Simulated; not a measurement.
# SiO2 (P3_121): Na_Si, q = −1, part 2 of 2

One charge state (−1) of a substitutional impurity in SiO2 (P3_121), run in a cell of 72 host atoms with 1 Si taken out and 1 Na put in.

Plane-wave PAW DFT, r2SCAN; relaxation and single points of a defect supercell at fixed charge in a uniform background.

So far: Set-up; Geometry, r2SCAN.

## (2) Geometry, r2SCAN (continued)

Level of this step: plane-wave PAW DFT, r2SCAN; relaxation of all atoms of a defect supercell at fixed charge in a uniform background; PAW set soft_1.

Step by step:

```
step  energy less that of the first step (eV)  largest force component (eV/Å)
   1                                   0.0000                         10.7142
   2                                  -4.5692                          6.2574
   3                                  -7.8200                          1.9141
   4                                  -8.7538                          0.8823
   5                                  -9.0784                          0.1480
   6                                  -9.1117                          0.0879
   7                                  -9.1197                          0.0311
   8                                  -9.1209                          0.0190
```

The atoms that moved most (Å, from the sites as typed, ahead of the random displacement, the mean shift of all atoms taken out):

```
atom      dx      dy      dz  length
  O9   0.642   0.304   0.002   0.711
 O14  -0.059   0.705  -0.011   0.707
 O16  -0.281  -0.004   0.415   0.501
  O4   0.144  -0.238  -0.394   0.482
 O40   0.304  -0.102  -0.158   0.357
 O34  -0.242   0.213   0.153   0.357
 O42   0.211  -0.162  -0.199   0.332
 O35  -0.243   0.100   0.189   0.324
```

The largest force component ends at 0.0190 eV/Å, within the tolerance of 0.02 eV/Å. The energy fell by 9.12 eV, counted from the randomly displaced start.

Neighbours of Na10 at the end:

```
atom  distance (Å)
  O9         2.078
 O14         2.080
 O16         2.110
  O4         2.112
Si30         3.205
Si38         3.209
Si12         3.211
 Si2         3.229
```

## (3) Levels and charges at this geometry

The relaxed structure is kept and the sampling changed to a 2×2×2 shifted mesh. This run also reports how far each state near the gap is spread.

The sampling is now a 2×2×2 shifted mesh.

File qm1.point/input.yaml:

```yaml
crystal:
  checkpoint: "../qm1.relax.run"
  host: checkpoint
total_charge: -1
basis:
  ecutwfc: 500
  xc_grid: 2
hamiltonian:
  xc: r2scan
  pseudopotentials: { kind: paw, paw: { folder: soft_1 } }
kpoints:
  mp_grid: { grid: [2, 2, 2], shift: [0.5, 0.5, 0.5] }
scf:
  occupations: { method: fermi_dirac, width: 0.01 }
  max_iter: 100
output:
  forces: true
  eigenvalues: true
  charged_corrections:
    epsilon: [2.49, 2.49, 2.52]
    static_epsilon: [4.64, 4.64, 4.86]
    defect_position: [0.265514, 0.265514, 0.5]
  eigenstates: { localisation: true }
  populations: true
  band_densities: [{ bands: [v1, v1] }, { bands: [c1, c1] }]
  write_density: true
  write_potential: true
  volumetric_format: npy
checkpoint:
  read: "../qm1.relax.run"
  write: "../qm1.point.run"
  compress: false
  write_wavefunctions: false
  write_every: 100000
```

The run is started by

```
$ dft run input.yaml --threads 4 --pin off --max-ram 15073MiB --backend cpu --events-out ev --progress --plain --runs-dir out
```

Numbers of over 12 decimals in the logs are rounded to 6 here.

Log:

```text
[...]
crystal.checkpoint: the structure is that of <dir>, a `relax` run, at its step 8: its result, under r2scan at a charge of -1 e; 72 atoms read, 0 with a starting moment; crystal.structure_sha256 for this input is
[...]
Crystal: 72 atoms, lattice volume = 908.797 Å³
Basis set: ecut = 500 eV, 23025 PW (Γ), exchange–correlation on 144×144×160 points (8 copies of the dense FFT grid, shifted against one another)
Bands: 267, of which v1, the nominal top of the filled ones, is band 195 counted from 1 (194 counted from 0)
Symmetry: 1 space group operations
[...]
k-points: 4 of 8 (time reversal used)
[...]
Stability of the state it starts from, as read at its close in the unpolarized treatment: not read negative (Ritz values of 1 − χ₀K, real part plus size of imaginary part, from 1.1 to 1.3, by its mixing steps under no symmetry)
[...]
SCF iter  18: F=-43555.371945 eV  HF=-43555.371945 eV  |F-HF|=2.64e-8  |Δ(HF+E_count)|=   1.35e-9  Δρ=1.72e-6  dr2=3.16e-8  dr2_τ=8.01e-10  ethr=2.56e-11  ⟨swp⟩=9.5  Hψ=6472  notcnv=0
SCF 1 converged in 18 iterations: F = -43555.371945 eV  dr2 = 3.16e-8
[...]
SCF converged after 18 iterations
Free energy (F): -43555.371945 eV
[...]
Internal energy: -43555.361364 eV  (E = F + TS)
E sigma→0 (E₀):  -43555.366654 eV
Entropy (-TS):   -0.010582 eV (-0.147 meV/atom)
Fermi energy:    2.637042 eV
[...]
--- Forces (eV/Å), atoms counted from 1 ---
  atom   1  Si    -0.00248088     0.00577448     0.00517381
  atom   2  Si    -0.00217993     0.03747964     0.01615646
  [... 1 atom left out ...]
  atom   4  O      0.01485649    -0.02894376     0.00770263
  [... 4 atoms left out ...]
  atom   9  O     -0.01529614     0.00372280    -0.01939623
  atom  10  Na    -0.01127741    -0.01154351     0.00052689
  [... 1 atom left out ...]
  atom  12  Si     0.01802285    -0.00313583    -0.01507645
  [... 1 atom left out ...]
  atom  14  O      0.00770355    -0.01247025     0.00923661
  [... 1 atom left out ...]
  atom  16  O     -0.03088316     0.00438875    -0.01546519
  [... 15 atoms left out ...]
  atom  32  O     -0.00245540     0.00779337     0.00090995
  [... 5 atoms left out ...]
  atom  38  Si     0.01454202    -0.00073855     0.01959311
  [... 6 atoms left out ...]
  atom  45  O      0.00422672     0.00322186    -0.00108880
  [... 27 atoms left out ...]
  max |Σ_I F_I| component: 5.88e-4 eV/Å
[...]
F Makov-Payne    = n/a  (the rows are of the electrons' constant alone; dft place-levels tells what screens the charge)
[...]
--- Band table (eV) ---
[...]
[... further k-points left out ...]
--- Löwdin populations: 72 sites ---
  site symbol       q [e]
     0     Si      2.2029
     1     Si      2.2536
  [... 1 atom left out ...]
     3      O      6.7281
  [... 4 atoms left out ...]
     8      O      6.7369
     9     Na      8.2090
  [... 1 atom left out ...]
    11     Si      2.2546
  [... 1 atom left out ...]
    13      O      6.7367
  [... 1 atom left out ...]
    15      O      6.7293
  [... 15 atoms left out ...]
    31      O      6.7867
  [... 5 atoms left out ...]
    37     Si      2.2572
  [... 6 atoms left out ...]
    44      O      6.7866
  [... 27 atoms left out ...]
  spilling = 0.013198 (of n_electrons = 390.000000)
--- Band densities, each state counted as filled ---
  window                                       electrons  max residual (eV)  cut levels
  bands: [v1, v1]                               2.000000             3.1e-9           0
  bands: [c1, c1]                               2.000000             3.9e-8           0
```

It took 2.7 min on 4 threads of Arm Neoverse V2, shared host; peak memory 5.6 GiB.

Reading the cycles: dr2 is the Hartree energy of the density residual (eV), the measure of convergence; HF is the Harris–Foulkes estimate of the energy, which meets the free energy F at convergence.

Under r2SCAN at a 2×2×2 shifted mesh the largest force component on this structure is 0.04 eV/Å.

States next to the filling edge at the first k-point, on the run's own zero (eigenstates.tsv). The participation number counts the atoms that a state is spread over, of 72; bands count from 0.

```
spin  band  energy (eV)  occupation  participation  largest share on  share
both   189        2.331        2.00            4.6                O4   0.33
both   190        2.453        2.00            5.6               O16   0.28
both   191        2.506        2.00            4.5               O14   0.33
both   192        2.573        2.00            5.3               O14   0.31
both   193        2.584        1.99            6.7                O9   0.25
both   194        2.612        1.85            6.7               O16   0.24
both   195        2.661        0.16            6.8               O14   0.20
both   196        9.360        0.00           64.4               O72   0.03
both   197       10.056        0.00           54.1               O49   0.03
both   198       10.116        0.00           49.1                O5   0.04
both   199       10.281        0.00           61.9               O67   0.03
```

Valence electrons by atom (Löwdin), nearest atoms first, with the excess over far atoms of the same element, which can also hold differences between inequivalent host sites (the log counts sites from 0):

```
atom  distance from the centre (Å)  electrons  excess
Na10                          0.29      8.209       -
  O4                          1.92      6.728  -0.065
 O16                          1.95      6.729  -0.064
 O14                          2.26      6.737  -0.056
  O9                          2.27      6.737  -0.056
 Si2                          3.05      2.254   0.048
Si12                          3.07      2.255   0.049
 O45                          3.29      6.787  -0.007
```

Electrostatic potential energy in the ac plane at fractional y = 0.266, through the centre, with atoms of Si and Na and O within 0.45 Å of it. With pseudopotentials it is smooth inside the atoms' cores, unlike the true potential.

Values in eV, 13 rows by 16 columns, each cell a mean:
```
  5   5  -7 -20 -22 -16 -26 -15   4   6  -1 -18 -22 -19 -28 -17
-22 -15 -22 -11   5   5  -8 -21 -24 -11 -13  -4   3   4 -10 -21
-24 -19   4   9  10   9   3 -19 -26 -13   5   9   9   8   4 -19
 -1   4   9  10  10  10   8   4  -4   3   8   9   9   9   8   4
 10  10  10  10  10   9  10  10   9   9   9   8   8   8   9  10
 10  10   9   5  -7   0   8  10  10   9   7  -2 -15  -9   5   9
  7   9   8  -5 -31 -16   7   2   4   8   5 -18 -19 -26 -15 -13
 -7   2   7   6   3   6   7  -9 -14  -3   0  -9 -12  -6 -18 -27
-30 -19   2   6  10   9   7 -11 -25 -27  -4  -1   8   8   4 -16
-16  -5   7  10  10  10   8   0 -16 -11   4   9  10   9   7  -3
  5   7   9   9   9   9   9   9   3   4   9   9   9   9   9   8
 10   9   7   4   0   4   8  10  10   9   8   4   2   5   8  10
 10   8   3 -20 -21 -19   3   9   9   8   3 -19 -22 -17   4   9
```
Columns run along a (9.8 Å; values clipped at the 3rd and 97th percentile), rows up along c (10.8 Å). Atoms in or near the plane, at fractional coordinates: Si at (0.28, 0.00), Si at (0.00, 0.33), Na at (0.30, 0.50), Si at (0.01, 0.83), O at (0.14, 0.89), O at (0.44, 0.94), Si at (0.77, 0.99), Si at (0.53, 0.33), O at (0.95, 0.44), Si at (0.78, 0.49), Si at (0.50, 0.83), O at (0.93, 0.93).

Valence density in the ac plane at fractional y = 0.266, through the centre, with atoms of Si and Na and O within 0.45 Å of it. It is the smooth field of the valence electrons, not physical close to the nuclei.

Values in units of 1e0 e/Å³, 13 rows by 16 columns, each cell a mean:
```
0.3 0.3 1.3 1.1 0.3 0.9 3.2 2.2 0.3 0.2 0.8 0.7 0.3 1.0 4.0 2.6
0.4 0.8 2.7 1.7 0.3 0.3 1.3 1.2 0.3 0.6 1.7 1.1 0.2 0.4 1.7 1.4
0.3 0.3 0.3 0.2 0.0 0.0 0.1 0.3 0.4 0.4 0.3 0.2 0.0 0.0 0.1 0.3
0.5 0.3 0.1 0.1 0.0 0.0 0.1 0.3 1.1 0.6 0.1 0.0 0.0 0.0 0.1 0.2
0.1 0.1 0.1 0.1 0.1 0.1 0.0 0.1 0.3 0.2 0.1 0.1 0.1 0.1 0.0 0.1
0.0 0.0 0.0 0.2 1.5 0.5 0.0 0.1 0.1 0.0 0.1 0.2 0.3 0.2 0.1 0.1
0.4 0.0 0.0 0.9 8.6 2.9 0.3 0.8 0.6 0.1 0.1 0.3 0.2 0.4 1.9 2.4
0.8 0.2 0.4 0.4 0.4 0.2 0.3 1.5 1.3 0.4 0.7 1.2 0.5 0.5 2.7 3.9
0.3 0.4 0.7 0.6 0.1 0.0 0.1 0.3 0.3 0.3 0.8 0.9 0.3 0.1 0.2 0.5
0.8 0.4 0.2 0.1 0.0 0.0 0.0 0.2 0.7 0.6 0.2 0.1 0.0 0.0 0.1 0.4
0.6 0.3 0.1 0.0 0.1 0.1 0.0 0.2 0.7 0.6 0.1 0.0 0.1 0.0 0.0 0.2
0.1 0.0 0.1 0.2 0.3 0.2 0.1 0.0 0.1 0.1 0.1 0.1 0.2 0.1 0.0 0.0
0.0 0.0 0.1 0.2 0.2 0.3 0.4 0.2 0.1 0.0 0.1 0.2 0.2 0.3 0.4 0.2
```
Columns run along a (9.8 Å), rows up along c (10.8 Å). Atoms in or near the plane, at fractional coordinates: Si at (0.28, 0.00), Si at (0.00, 0.33), Na at (0.30, 0.50), Si at (0.01, 0.83), O at (0.14, 0.89), O at (0.44, 0.94), Si at (0.77, 0.99), Si at (0.53, 0.33), O at (0.95, 0.44), Si at (0.78, 0.49), Si at (0.50, 0.83), O at (0.93, 0.93).

## (4) Results

| Quantity | Value |
| --- | --- |
| charge | −1 |
| total moment | none, the run has no spin polarisation |
| energy over the lowest state of this charge, uncorrected | 0.69 eV |
| energy gained in the first finished relaxation of this state as set up | 9.12 eV, from the randomly displaced start |
| largest displacement from the ideal sites | 0.71 Å |
| neighbours of Na10 | O 2.08, O 2.08, O 2.11, O 2.11, Si 3.21, Si 3.21, Si 3.21, Si 3.23 Å |
| move of Na10 off its site | 0.29 Å |
| states at the filling edge | filled in part |

In words: At charge −1 the cell relaxes by 9.12 eV from its start (a figure that depends in part on that start) in its first finished relaxation; after the last one (r2SCAN) atoms stand up to 0.71 Å from the ideal sites. Another run of this charge, with another spin or start, lies 0.69 eV lower under r2SCAN at a 2×2×2 shifted mesh, so this is not the ground state. The energy fell by 9.121 eV from the randomly displaced start; against the sites as typed, O9 ends farthest off, by 0.71 Å, once the mean shift is taken out. Atoms in the farther half of the cell moved by 0.11 Å (median): the host may distort by itself, the coarse k-points may move its atoms, or the cell is too small for the defect's strain, so these moves and energies may not be those of an isolated defect. Under r2SCAN at a 2×2×2 shifted mesh, some levels at the filling edge are filled in part, under a smearing of 0.01 eV. Keep in mind: r2SCAN makes the gap too small and tends to spread out bound carriers.

[Logs are printed without paths, hosts, clocks, repeated set-up lines and the standing remarks that a program may print on its own settings, such as how far it seeks lower states.]

[Hosts, paths, dates, database ids (printed as entryN), source tags and the programs' standing remarks are cut or masked in the printed files.]

[A defect's name tells the site on which it was built; relaxed atoms can leave that site.]

[For some hosts the program warned that the k-mesh of the response run may be too coarse for force constants and the static dielectric constant; such warnings are not shown here.]
